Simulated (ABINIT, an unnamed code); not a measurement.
# A GW chain in ABINIT: NaMgF3 (Pm-3m), part 3 of 3

Wanted: ground state, empty states, screening and self-energy for NaMgF3 (Pm-3m).

ABINIT 10.8.3.22 (patched build); LDA and many-body steps on it, plane waves. Known limits of the many-body steps: not at the basis limit; coarse k mesh.

So far. Step 4 (Empty states on the mesh, 2×2×2 mesh, 132 bands): On this mesh the gap is 5.650 eV. Step 5 (Screening, 2×2×2 mesh, 120 bands, screening to 176.9 eV): Local fields lower ε∞ by 5 %. On a Γ-centred mesh this coarse the value itself is usually too large, while a short band sum pulls it down.

## (6) Self-energy, 2×2×2 mesh, 120 bands, screening to 176.9 eV

The self-energy is evaluated for the states that the input lists, and the levels follow from it, in one-shot runs by the linearised quasiparticle equation.

This step: G0W0 on LDA, plane waves, norm-conserving pseudopotentials.

File run.abi:

```
acell 3*1.0 Angstrom
rprim 
  3.950839000000 0.000000000000 0.000000000000
  0.000000000000 3.950839000000 0.000000000000
  0.000000000000 0.000000000000 3.950839000000
ntypat 3
znucl 11 12 9
natom 5
typat 1 2 3 3 3
xred 
  0.000000000000 0.000000000000 0.000000000000
  0.500000000000 0.500000000000 0.500000000000
  0.500000000000 0.500000000000 0.000000000000
  0.500000000000 0.000000000000 0.500000000000
  0.000000000000 0.500000000000 0.500000000000
pp_dirpath "pseudos"
pseudos "Na.upf, Mg.upf, F.upf"
ecut 38
ngkpt 2 2 2
nshiftk 1
shiftk 0 0 0
kptopt 1
chksymbreak 0
istwfk *1
occopt 1
irdwfk 1
optdriver 4
nband 120
gwcalctyp 0
ecutsigx 38
symsigma 1
nkptgw 2
kptgw 
  0.5000000000 0.5000000000 0.5000000000
  0.0000000000 0.0000000000 0.0000000000
bdgw 
  18 24
  18 22
ecuteps 6.5
irdscr 1
ppmodel 1
indata_prefix "in"
outdata_prefix "out"
tmpdata_prefix "tmp"
```

The run is started by

```console
$ abinit run.abi > log
```

Numbers of over 12 decimals in the logs are rounded to 6 here.

The program printed:

```text
.Version 10.8.3.22 of ABINIT. v10.8.2 released Aug 2026.

 Symmetries : space group Pm -3 m (#221); Bravais cP (primitive cubic)
[... echo of the input left out ...]
== DATASET  1 ==================================================================
-   mpi_nproc: 1, omp_nthreads: -1 (-1 if OMP is not activated)

--- !DatasetInfo
iteration_state: {dtset: 1, }
dimensions: {natom: 5, nkpt: 4, mband: 120, nsppol: 1, nspinor: 1, nspden: 1, mpw: 4700, }
cutoff_energies: {ecut:  38.0, pawecutdg:  -1.0, }
electrons: {nelect:   4.00000000E+01, charge:   0.00000000E+00, occopt:   1.00000000E+00, tsmear:   1.00000000E-02, }

 SIGMA: Calculation of the GW corrections

 Based on a program developped by R.W. Godby, V. Olevano, G. Onida, and L. Reining.
 Incorporated in ABINIT by V. Olevano, G.-M. Rignanese, and M. Torrent.
.Using double precision arithmetic ; gwpc =  8

[... cell and pseudopotentials left out ...]
--------------------------------------------------------------------------------

 ==== K-mesh for the wavefunctions ====
 Number of points in the irreducible wedge :     4
[... list of points left out ...]
 Together with 48 symmetry operations and time-reversal symmetry
 yields     8 points in the full Brillouin Zone.

 ==== Q-mesh for screening function ====
 Number of points in the irreducible wedge :     4
[... list of points left out ...]
 Together with 48 symmetry operations and time-reversal symmetry
 yields     8 points in the full Brillouin Zone.

 vcoul_init : cutoff-mode = AUXILIARY_FUNCTION
 q-points for optical limit:   1
     1)      0.000010    0.000020    0.000030
 setmesh: FFT mesh size selected  =    45x   45x   45
          total number of points  =        91125

 Number of electrons calculated from density =   40.0000; Expected =   40.0000
 average of density, n =  0.096116
 r_s =    1.3543
 omega_plasma =   29.9057 [eV]

 === KS Band Gaps ===
  >>>> For spin  1
   Minimum direct gap =   6.1069 [eV], located at k-point      :   0.0000  0.0000  0.0000
   Fundamental gap    =   5.6505 [eV], Top of valence bands at :   0.5000  0.5000  0.5000
                                       Bottom of conduction at :   0.0000  0.0000  0.0000
 SIGMA fundamental parameters:
 PLASMON POLE MODEL  1
 number of plane-waves for SigmaX                 4697
 number of plane-waves for SigmaC and W            341
 number of plane-waves for wavefunctions          4697
 number of bands                                   120
 number of independent spin polarizations            1
 number of spinorial components                      1
 number of k-points in IBZ                           4
 number of q-points in IBZ                           4
 number of symmetry operations                      48
 number of k-points in BZ                            8
 number of q-points in BZ                            8
 number of frequencies for dSigma/dE                 9
 frequency step for dSigma/dE [eV]                0.25
 number of omega for Sigma on real axis              0
 max omega for Sigma on real axis  [eV]           0.00
 zcut for avoiding poles [eV]                     0.10

 EPSILON^-1 parameters (SCR file):
 dimension of the eps^-1 matrix on file            341
 dimension of the eps^-1 matrix used               341
 number of plane-waves for wavefunctions          4697
 number of bands                                   120
 number of q-points in IBZ                           4
 number of frequencies                               2
 number of real frequencies                          1
 number of imag frequencies                          1

 matrix elements of self-energy operator (all in [eV])

 Perturbative Calculation

--- !SelfEnergy_ee
iteration_state: {dtset: 1, }
kpoint     : [   0.500,    0.500,    0.500, ]
spin       : 1
KS_gap     :    9.965
QP_gap     :   14.511
Delta_QP_KS:    4.546
data: !SigmaeeData |
     Band     E0 <VxcDFT>   SigX SigC(E0)      Z dSigC/dE  Sig(E)    E-E0       E
       18  -1.120 -22.707 -30.255   4.845   0.821  -0.218 -24.926  -2.220  -3.339
       19  -1.120 -22.707 -30.255   4.845   0.821  -0.218 -24.926  -2.220  -3.339
       20  -1.120 -22.707 -30.255   4.845   0.821  -0.218 -24.926  -2.220  -3.339
       21   8.845  -8.476  -3.052  -2.856   0.906  -0.104  -6.150   2.326  11.171
       22  11.369 -10.675  -4.721  -3.060   0.893  -0.119  -8.090   2.585  13.955
       23  11.369 -10.675  -4.721  -3.060   0.893  -0.119  -8.090   2.585  13.955
       24  11.369 -10.675  -4.721  -3.060   0.893  -0.119  -8.090   2.585  13.955

--- !SelfEnergy_ee
iteration_state: {dtset: 1, }
kpoint     : [   0.000,    0.000,    0.000, ]
spin       : 1
KS_gap     :    6.107
QP_gap     :   10.489
Delta_QP_KS:    4.382
data: !SigmaeeData |
     Band     E0 <VxcDFT>   SigX SigC(E0)      Z dSigC/dE  Sig(E)    E-E0       E
       18  -1.576 -22.397 -29.913   4.762   0.822  -0.216 -24.662  -2.265  -3.842
       19  -1.576 -22.397 -29.913   4.762   0.822  -0.216 -24.662  -2.265  -3.842
       20  -1.576 -22.397 -29.913   4.762   0.822  -0.216 -24.662  -2.265  -3.842
       21   4.530 -10.163  -5.208  -2.601   0.899  -0.112  -8.046   2.117   6.648
       22  11.776 -12.005  -5.502  -3.226   0.895  -0.117  -9.071   2.934  14.710

== END DATASET(S) ==============================================================
================================================================================

 -outvars: echo values of variables after computation  --------
           etotal      0.0000000000E+00
            nband         120
             nkpt           4
          spgroup         221
 [... the other variables as echoed above ...]

 Calculation completed.
```

This step gave:

```yaml
g0w0_gap_on_the_points_computed: 9.987 eV
starting_gap_on_the_mesh: 5.650 eV
k_of_the_valence_top: 0.5, 0.5, 0.5
k_of_the_conduction_bottom: 0, 0, 0
z_at_the_valence_top: 0.821
z_at_the_conduction_bottom: 0.899
least_direct_g0w0_gap_on_the_computed_points: 10.49 eV
```

The gap on the mesh goes from 5.65 eV to 9.99 eV, a correction of +4.34 eV.

Limits: finite bands, cutoff and mesh; coarse k mesh. v1 is the top filled band, c1 the lowest empty one. Levels before and after the correction, in eV, zero at the valence-band top of each column:

|  | conduction bottom | valence top |
| --- | --- | --- |
| Kohn-Sham | 5.65 | 0.00 |
| G0W0 | 9.99 | 0.00 |

|  | level | energy (eV) |
| --- | --- | --- |
| Kohn-Sham | (0.5 0.5 0.5) v3-v1 | 0.000 |
| Kohn-Sham | (0.5 0.5 0.5) c1 | 9.965 |
| Kohn-Sham | (0.5 0.5 0.5) c2-c4 | 12.489 |
| Kohn-Sham | Γ v3-v1 | -0.456 |
| Kohn-Sham | Γ c1 | 5.650 |
| Kohn-Sham | Γ c2 | 12.896 |
| G0W0 | (0.5 0.5 0.5) v3-v1 | 0.000 |
| G0W0 | (0.5 0.5 0.5) c1 | 14.510 |
| G0W0 | (0.5 0.5 0.5) c2-c4 | 17.294 |
| G0W0 | Γ v3-v1 | -0.503 |
| G0W0 | Γ c1 | 9.987 |
| G0W0 | Γ c2 | 18.049 |

## (8) What came out

```
LDA gap              : 5.65 eV, indirect
G0W0 gap on the mesh : 9.99 eV
GW settings          : 2×2×2 mesh, 120 bands, screening to 176.9 eV, Godby-Needs plasmon pole
known limits         : not at the basis limit; coarse k mesh
```

G0W0 moves the gap on the mesh from 5.65 eV to 9.99 eV (+4.34 eV), with Z of 0.82 and 0.90 at the edges. Local fields lower the RPA ε∞ on this mesh from 2.07 to 1.97; a Γ-centred mesh this coarse tends to raise both, most where the direct gap is narrow, while a short band sum lowers them. Only 2 of the mesh's irreducible points were corrected, so a valley elsewhere could overtake. Bands and cutoff are finite, so the gap is not at the basis limit. The miss can reach some tenths of an eV and take either sign; the mesh is an error of its own. In the G0W0 run levels were corrected at 2 k points alone, so a gap called «on the mesh» is the least over those, and an edge elsewhere would be missed. The 2×2×2 mesh is coarse for this cell, which bears on the long-range parts of exchange and screening. This is the ideal cubic cell; many perovskites, halides above all, are cubic only on average, and local tilts or off-centring can widen the gap.

[Paths, hosts, dates, memory and timing lines, banners, echoed tables and standing remarks are left out of the program output.]

[Logs are printed without paths, hosts, clocks, repeated set-up lines and the standing remarks that a program may print on its own settings, such as how far it seeks lower states.]

[Runs of the session that timed out or met a known fault of the program may be left out.]

[Hosts, paths, dates, database ids (printed as entryN), source tags and the programs' standing remarks are cut or masked in the printed files.]

[G0W0 gaps are taken among the corrected bands and points alone; a level outside them can change the order at an edge.]

[Where the unnamed code stands beside ABINIT at settings called matched, ABINIT's density can come from a denser mesh and the files from another edition; pairs whose starting gaps differed by over 0.03 eV were left out, so agreement reads better than it is.]
